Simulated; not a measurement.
# The vacancy V_Mg in LiMgVO4 (Cmcm) at charge 0

Aim: the structure, spin and electronic states of V_Mg in LiMgVO4 (Cmcm) with charge 0. The model is a cell of 56 host atoms with 1 Mg taken out.

Main program and level: unnamed code; plane-wave PAW DFT, PBEsol and r2SCAN; relaxation and single points of a defect supercell.

Report form: the programs' logs are mostly left out.

## Step 1: The structure

The cell holds 55 atoms: 8 Li, 7 Mg, 8 V and 32 O. Cell: a = 10.594 Å, b = 8.385 Å, c = 10.248 Å, α = 68.5°, β = 47.4°, γ = 64.1°. It derives from LiMgVO4 (space group Cmcm). Nearest the centre at fractional (0.250, 0.750, 0.750): O25 at 2.08 Å, O41 at 2.08 Å, O33 at 2.12 Å, O51 at 2.12 Å, O47 at 2.12 Å, O29 at 2.12 Å, Mg12 at 3.11 Å, Mg9 at 3.11 Å.

The host's dielectric constants go in as inputs: (3.63, 3.69, 3.60) for the electrons alone, (12.15, 8.58, 7.38) with the ions, from a response run on this crystal (DFPT, PBEsol) at that run's own cell.

The cell's shortest repeat is 8.4 Å.

The run is spin-polarised, with the moment locked to 2 μB.

## Step 2: Relaxing the atoms, PBEsol

Each atom starts 0.05 Å or so off its site in a random direction: a symmetric start keeps its symmetry, and would miss off-centre moves and Jahn–Teller distortions. Forces are taken at one point at (¼, ¼, ¼). The moment is locked at 2 μB to get this spin state; other moments, where tried, are runs of their own.

File q0_M2.relax/input.yaml:

```yaml
crystal:
  lattice:
    - [0.0, 8.5717248, 6.22503206]
    - [5.61714234, 0.0, 6.22503206]
    - [5.61714234, 8.5717248, 0.0]
  atoms:
    - { symbol: Li, position: [0.4561773, 0.2938227, 0.2061773] }
    - { symbol: Li, position: [0.4561773, 0.2938227, 0.7061773] }
    - { symbol: Li, position: [0.9561773, 0.7938227, 0.2061773] }
    - { symbol: Li, position: [0.9561773, 0.7938227, 0.7061773] }
    - { symbol: Li, position: [0.0438227, 0.2061773, 0.2938227] }
    - { symbol: Li, position: [0.0438227, 0.2061773, 0.7938227] }
    - { symbol: Li, position: [0.5438227, 0.7061773, 0.2938227] }
    - { symbol: Li, position: [0.5438227, 0.7061773, 0.7938227] }
[... 44 atom lines left out ...]
    - { symbol: O, position: [0.13553023, 0.39432601, 0.10567399] }
    - { symbol: O, position: [0.13553023, 0.39432601, 0.60567399] }
    - { symbol: O, position: [0.63553023, 0.89432601, 0.10567399] }
    - { symbol: O, position: [0.63553023, 0.89432601, 0.60567399] }
  supercell: [1, 1, 1]
  defects: [{ vacancy: 13 }]
basis:
  ecutwfc: 420
  xc_grid: 2
hamiltonian:
  xc: pbesol
kpoints:
  mp_grid: { grid: [1, 1, 1], shift: [0.25, 0.25, 0.25] }
magnetization:
  spin_polarized: true
  initial_magnetization: 2
  spin_locking: { lock_magnetization: hard }
scf:
  occupations: { method: fixed }
  max_iter: 100
output:
  forces: true
  charged_corrections: { epsilon: [3.63, 3.69, 3.6], static_epsilon: [12.15, 8.58, 7.38] }
relax:
  f_tol: 0.02
  max_steps: 80
  random_displacement: { amplitude: 0.05, seed: 6123 }
checkpoint:
  write: "../q0_M2.relax.run"
  compress: false
  write_wavefunctions: true
  write_every: 100000
```

Started as:

```console
dft run input.yaml --threads 4 --pin off --max-ram 7536MiB --backend cpu --events-out ev --progress --plain --runs-dir out
```

It took 2.9 min on 4 threads of Arm Neoverse V1, shared host; peak memory 2 GiB.

The steps of the relaxation:

```csv
step,energy less that of the first step (eV),largest force component (eV/Å)
1,0.0000,2.9132
2,-0.9681,1.6996
3,-1.3598,0.3967
4,-1.2967,0.7762
5,-1.4240,0.1175
6,-1.4352,0.0924
7,-1.4383,0.0451
8,-1.4384,0.0251
9,-1.4386,0.0079
```

Relaxation step 4 was tried and not accepted.

The atoms that moved most (Å, from the sites as typed, ahead of the random displacement, the mean shift of all atoms taken out):

```
atom      dx      dy      dz  length
 O33  -0.127  -0.016  -0.185   0.224
 O29   0.123   0.011   0.181   0.220
 O47   0.116  -0.012  -0.174   0.209
 O51  -0.113   0.007   0.172   0.206
 O41   0.007  -0.142   0.006   0.142
 O25  -0.007   0.141   0.007   0.142
 O53  -0.078  -0.025  -0.075   0.111
 O54   0.074  -0.018  -0.072   0.105
```

The largest force component ends at 0.0079 eV/Å, within the tolerance of 0.02 eV/Å. The energy fell by 1.44 eV, counted from the randomly displaced start.

The atoms nearest to the centre after the run:

```
atom  distance (Å)
 O25         2.213
 O41         2.221
 O51         2.323
 O47         2.331
 O29         2.339
 O33         2.344
Mg12         3.054
 Mg9         3.056
```

## Step 3: Levels and charges at this geometry

Defect states can disperse in a cell of this size, so the energy is taken again at a 2×2×2 shifted mesh, on the relaxed structure. This run also reports how far each state near the gap is spread, and the spin density at the nuclei.

The sampling is now a 2×2×2 shifted mesh.

File q0_M2.point/input.yaml:

```yaml
crystal:
  checkpoint: "../q0_M2.relax.run"
  host: checkpoint
basis:
  ecutwfc: 420
  xc_grid: 2
hamiltonian:
  xc: pbesol
kpoints:
  mp_grid: { grid: [2, 2, 2], shift: [0.5, 0.5, 0.5] }
magnetization:
  spin_polarized: true
  initial_magnetization: 2
  spin_locking: { lock_magnetization: hard }
scf:
  occupations: { method: fermi_dirac, width: 0.01 }
  max_iter: 100
output:
  forces: true
  eigenvalues: true
  charged_corrections:
    epsilon: [3.63, 3.69, 3.6]
    static_epsilon: [12.15, 8.58, 7.38]
    defect_position: [0.25, 0.75, 0.75]
  eigenstates: { localisation: true }
  populations: true
  efg: {}
  band_densities: [{ bands: [v1, v1] }, { bands: [c1, c1] }]
  write_density: true
  write_potential: true
  volumetric_format: npy
  elf: true
checkpoint:
  read: "../q0_M2.relax.run"
  write: "../q0_M2.point.run"
  compress: false
  write_wavefunctions: false
  write_every: 100000
```

The job ended after 2.7 min (4 threads; peak memory 3.3 GiB).

Under PBEsol at a 2×2×2 shifted mesh the largest force component on this structure is 0.27 eV/Å, so it isn't at rest in these settings.

From eigenstates.tsv, first k-point; energies on the run's zero. The participation number counts the atoms that a state is spread over, of 55; bands count from 0.

```csv
spin,band,energy (eV),occupation,participation,largest share on,share
down,188,4.391,1.00,32.0,O25,0.05
down,189,4.507,1.00,20.5,O29,0.10
down,190,4.571,1.00,20.6,O27,0.08
down,191,4.597,1.00,31.7,O47,0.06
down,192,4.631,1.00,26.3,O52,0.07
down,193,4.726,1.00,22.1,O25,0.08
down,194,4.892,0.00,15.1,O36,0.13
down,195,4.968,0.00,15.8,O43,0.11
down,196,8.405,0.00,10.1,V23,0.20
down,197,8.498,0.00,7.6,V23,0.24
down,198,8.530,0.00,6.2,V19,0.28
up,190,4.351,1.00,21.2,O43,0.08
up,191,4.373,1.00,24.7,O47,0.07
up,192,4.454,1.00,21.3,O36,0.10
up,193,4.527,1.00,26.6,O48,0.06
up,194,4.663,1.00,22.6,O52,0.08
up,195,4.677,1.00,29.9,O27,0.06
up,196,8.409,0.00,9.8,V23,0.21
up,197,8.487,0.00,7.8,V23,0.23
up,198,8.529,0.00,6.3,V19,0.28
up,199,8.574,0.00,12.9,V18,0.15
up,200,8.585,0.00,14.5,V22,0.13
```

Valence electrons by atom (Löwdin), nearest atoms first, with the excess over far atoms of the same element, which can also hold differences between inequivalent host sites (the log counts sites from 0):

```
atom  distance from the centre (Å)  electrons  excess
 O25                          2.21      6.547  -0.300
 O41                          2.22      6.548  -0.299
 O51                          2.32      6.722  -0.125
 O47                          2.33      6.722  -0.125
 O29                          2.34      6.722  -0.125
 O33                          2.34      6.722  -0.125
Mg12                          3.05      8.395  -0.008
 Mg9                          3.06      8.395  -0.008
```

The largest moments in the atoms' spheres: O43 0.12, O25 0.12, O40 0.12, O36 0.11, O27 0.11, O24 0.10 μB.

Contact couplings A = (2/3) μ0 ge μB gN μN ρs / (2S h), for each element's most abundant magnetic isotope:

| atom | isotope | distance from the centre (Å) | contact spin density (e/Å³) | A (MHz) |
| --- | --- | --- | --- | --- |
| V17 | 51V | 3.51 | -0.0579 | -5.0 |
| V18 | 51V | 3.50 | -0.0576 | -5.0 |
| V22 | 51V | 3.49 | -0.0567 | -4.9 |
| V21 | 51V | 3.50 | -0.0562 | -4.9 |
| V20 | 51V | 3.48 | -0.0440 | -3.8 |
| V16 | 51V | 3.47 | -0.0437 | -3.8 |
| O43 | 17O | 3.53 | 0.0630 | -2.8 |
| O40 | 17O | 3.53 | 0.0584 | -2.6 |
| O27 | 17O | 3.54 | 0.0547 | -2.5 |
| O24 | 17O | 3.54 | 0.0512 | -2.3 |

Spin density in the ac plane at fractional y = 0.750, through the centre, with atoms of Li and Mg and O within 0.45 Å of it.

Values in units of 1e-2 e/Å³, 13 rows by 16 columns, each cell a mean:
```
6.1 0.9 0.0 0.0 0.2 0.1 0.0 0.1 0.4 0.3 0.0 0.0 0.1 0.0 0.0 1.6
0.3 0.4 0.1 0.0 0.2 0.3 0.1 0.0 0.0 0.0 0.0 0.0 0.0 0.1 0.0 0.0
0.0 0.0 0.0 0.0 0.0 0.0 0.0 0.0 0.0 0.0 0.0 0.0 0.0 0.0 0.0 0.0
0.0 0.0 0.0 0.0 0.0 0.0 0.0 0.0 0.0 0.0 0.0 0.0 0.0 0.0 0.0 0.0
0.0 0.0 0.2 0.1 0.0 0.0 0.2 0.2 0.0 0.0 0.0 0.0 0.0 0.0 0.0 0.0
0.1 0.0 0.1 0.2 0.1 0.0 0.5 3.6 1.8 0.0 0.0 0.1 0.0 0.0 0.1 0.3
0.8 0.1 0.0 0.0 0.1 0.0 0.1 2.4 7.4 3.5 0.1 0.0 0.0 0.0 0.1 0.6
0.1 0.1 0.0 0.1 0.5 0.4 0.0 0.0 0.8 6.2 1.3 0.0 0.2 0.2 0.0 0.0
0.0 0.0 0.0 0.0 0.1 0.2 0.1 0.0 0.0 0.2 0.4 0.1 0.0 0.1 0.1 0.0
0.0 0.0 0.0 0.0 0.0 0.0 0.0 0.0 0.0 0.0 0.0 0.0 0.0 0.0 0.0 0.0
0.0 0.0 0.1 0.0 0.0 0.0 0.0 0.0 0.0 0.0 0.1 0.0 0.0 0.2 0.1 0.0
0.0 0.0 0.3 0.6 0.1 0.0 0.1 0.1 0.0 0.0 0.2 0.2 0.0 0.7 3.4 0.9
2.0 0.1 0.0 0.1 0.1 0.0 0.0 0.6 0.5 0.1 0.0 0.1 0.0 0.1 3.8 7.3
```
Columns run along a (10.6 Å), rows up along c (10.2 Å). Atoms in or near the plane, at fractional coordinates: Li at (0.96, 0.20), Li at (0.96, 0.71), Li at (0.54, 0.30), Li at (0.54, 0.79), Mg at (0.25, 0.25), O at (0.99, 0.49), O at (0.96, 0.02), O at (0.51, 0.01), O at (0.54, 0.48).

Valence density in the ac plane at fractional y = 0.750, through the centre, with atoms of Li and Mg and O within 0.45 Å of it. It is the smooth field of the valence electrons, not physical close to the nuclei.

Ten steps, logarithmic in the rise over the least value, from '0' (0 e/Å³) to '9' (23 e/Å³), each cell a mean:
```
642000000000014665310000000246
332100000000001344310001100012
111000000110000112210001110000
000000000011002320100000111000
000000000000002552000000001100
000000000000000354100000000232
300000000000000012100000000155
410000000000000000110000000024
110011000000000000011100011111
100001100000122210001100012332
310000000000135531000000012455
641000000000025764200000001367
763100000000013676410000000146
554200011100001356421000000013
222210011110001123321000110000
001112211111003421111000011000
000014773111002552000000001100
000003898400000243100000000121
200001489720000001100000000145
410111125521000000110000001025
210011110111111000011000112211
100001110001243210001100123443
310000110001256531000000013566
631000000000146763100000002467
```
Columns run along a (10.6 Å), rows up along c (10.2 Å). Atoms in or near the plane, at fractional coordinates: Li at (0.96, 0.20), Li at (0.96, 0.71), Li at (0.54, 0.30), Li at (0.54, 0.79), Mg at (0.25, 0.25), O at (0.99, 0.49), O at (0.96, 0.02), O at (0.51, 0.01), O at (0.54, 0.48).

Electrostatic potential energy in the ac plane at fractional y = 0.750, through the centre, with atoms of Li and Mg and O within 0.45 Å of it. With pseudopotentials it is smooth inside the atoms' cores, unlike the true potential.

Ten even steps from '0' (-35 eV) to '9' (13 eV), each cell a mean:
```
149999999999996102899999999961
679999999999998754789999999998
999999999999888888899999999999
999999999999875578999999998899
999999999999985336899999988788
899999999999998534789999988646
589999999999999876789999998643
468999999999999988889999999864
678999999999999999999999999987
888999999999998999999999998878
699999999999973479999999998522
059999999999982005899999999710
017999999999996100699999999961
426889999999988731489999999997
988887889999887887789999999999
998875568999875468999999999999
999862014789986336899999998888
899984000478998645789999998656
589987400058999877789999998643
468998852157899998889999999864
668999987677899999999999998887
888999999888866899999999987457
799999999999830269999999997101
179999999999960006999999998500
```
Columns run along a (10.6 Å; values clipped at the 3rd and 97th percentile), rows up along c (10.2 Å). Atoms in or near the plane, at fractional coordinates: Li at (0.96, 0.20), Li at (0.96, 0.71), Li at (0.54, 0.30), Li at (0.54, 0.79), Mg at (0.25, 0.25), O at (0.99, 0.49), O at (0.96, 0.02), O at (0.51, 0.01), O at (0.54, 0.48).

## Step 4: Single point, r2SCAN

r2SCAN on the same structure is run to see how far the result rests on the functional, though not on the errors that semilocal functionals share; the sampling changes too, to one point at (¼, ¼, ¼), so differences hold both changes.

The sampling is now one point at (¼, ¼, ¼).

File q0_M2.r2scan/input.yaml:

```yaml
crystal:
  checkpoint: "../q0_M2.relax.run"
  host: checkpoint
basis:
  ecutwfc: 500
  xc_grid: 2
hamiltonian:
  xc: r2scan
kpoints:
  mp_grid: { grid: [1, 1, 1], shift: [0.25, 0.25, 0.25] }
magnetization:
  spin_polarized: true
  initial_magnetization: 2
  spin_locking: { lock_magnetization: hard }
scf:
  occupations: { method: fermi_dirac, width: 0.01 }
  max_iter: 100
output:
  forces: true
  eigenvalues: true
  charged_corrections:
    epsilon: [3.63, 3.69, 3.6]
    static_epsilon: [12.15, 8.58, 7.38]
    defect_position: [0.25, 0.75, 0.75]
checkpoint:
  write: "../q0_M2.r2scan.run"
  compress: false
  write_wavefunctions: false
  write_every: 100000
```

Wall time 89 s (4 threads); peak memory 2.5 GiB; 5.8 min of CPU time.

Under r2SCAN at one point at (¼, ¼, ¼) the largest force component on this structure is 0.21 eV/Å, so it isn't at rest in these settings. Filled and empty levels lie 0.13 eV apart, against 0.13 eV under PBEsol at the same k-points.

The largest moments in the atoms' spheres: O36 0.16, O25 0.13, O43 0.13, O52 0.12, O53 0.11, O54 0.11 μB.

## Step 5: Summary of results

```
charge                                                                 : 0
total moment                                                           : 2.00 μB, locked in the input
energy gained in the first finished relaxation of this state as set up : 1.44 eV, from the randomly displaced start
largest displacement from the ideal sites (PBEsol)                     : 0.22 Å
atoms nearest to the centre (PBEsol)                                   : O 2.21, O 2.22, O 2.32, O 2.33, O 2.34, O 2.34 Å
states at the filling edge                                             : filled in part
largest moment in an atom's sphere                                     : 0.12 μB on O43; 3 others come within a tenth of that
largest moment in an atom's sphere                                     : 0.16 μB on O36
```

What this shows: At charge 0 the cell relaxes by 1.44 eV from its start (a figure that depends in part on that start) in its first finished relaxation; after the last one (PBEsol) atoms stand up to 0.22 Å from the ideal sites. place-levels (PBEsol) holds charge 0 at 2 μB (lowest) and 0 μB (0.06 eV over the lowest), and puts (+1/0) at 0.00 eV (with band filling) and (0/−1) at 0.07 eV above the valence top, with a gap of 3.41 eV. The energy fell by 1.439 eV from the randomly displaced start; against the sites as typed, O33 ends farthest off, by 0.22 Å, once the mean shift is taken out. Under PBEsol at a 2×2×2 shifted mesh the largest force component on this structure is 0.27 eV/Å, so it isn't at rest in these settings. Under PBEsol at a 2×2×2 shifted mesh, some levels at the filling edge are filled in part, under a smearing of 0.01 eV. Limits: the images are only 8.4 Å apart; PBEsol makes the gap too small and tends to spread out bound carriers; force components of up to 0.27 eV/Å remain in a run at the final settings.

[Logs are printed without paths, hosts, clocks, repeated set-up lines and the standing remarks that a program may print on its own settings, such as how far it seeks lower states.]

[Hosts, paths, dates, database ids (printed as entryN), source tags and the programs' standing remarks are cut or masked in the printed files.]

[A defect's name tells the site on which it was built; relaxed atoms can leave that site.]

[For some hosts the program warned that the k-mesh of the response run may be too coarse for force constants and the static dielectric constant; such warnings are not shown here.]
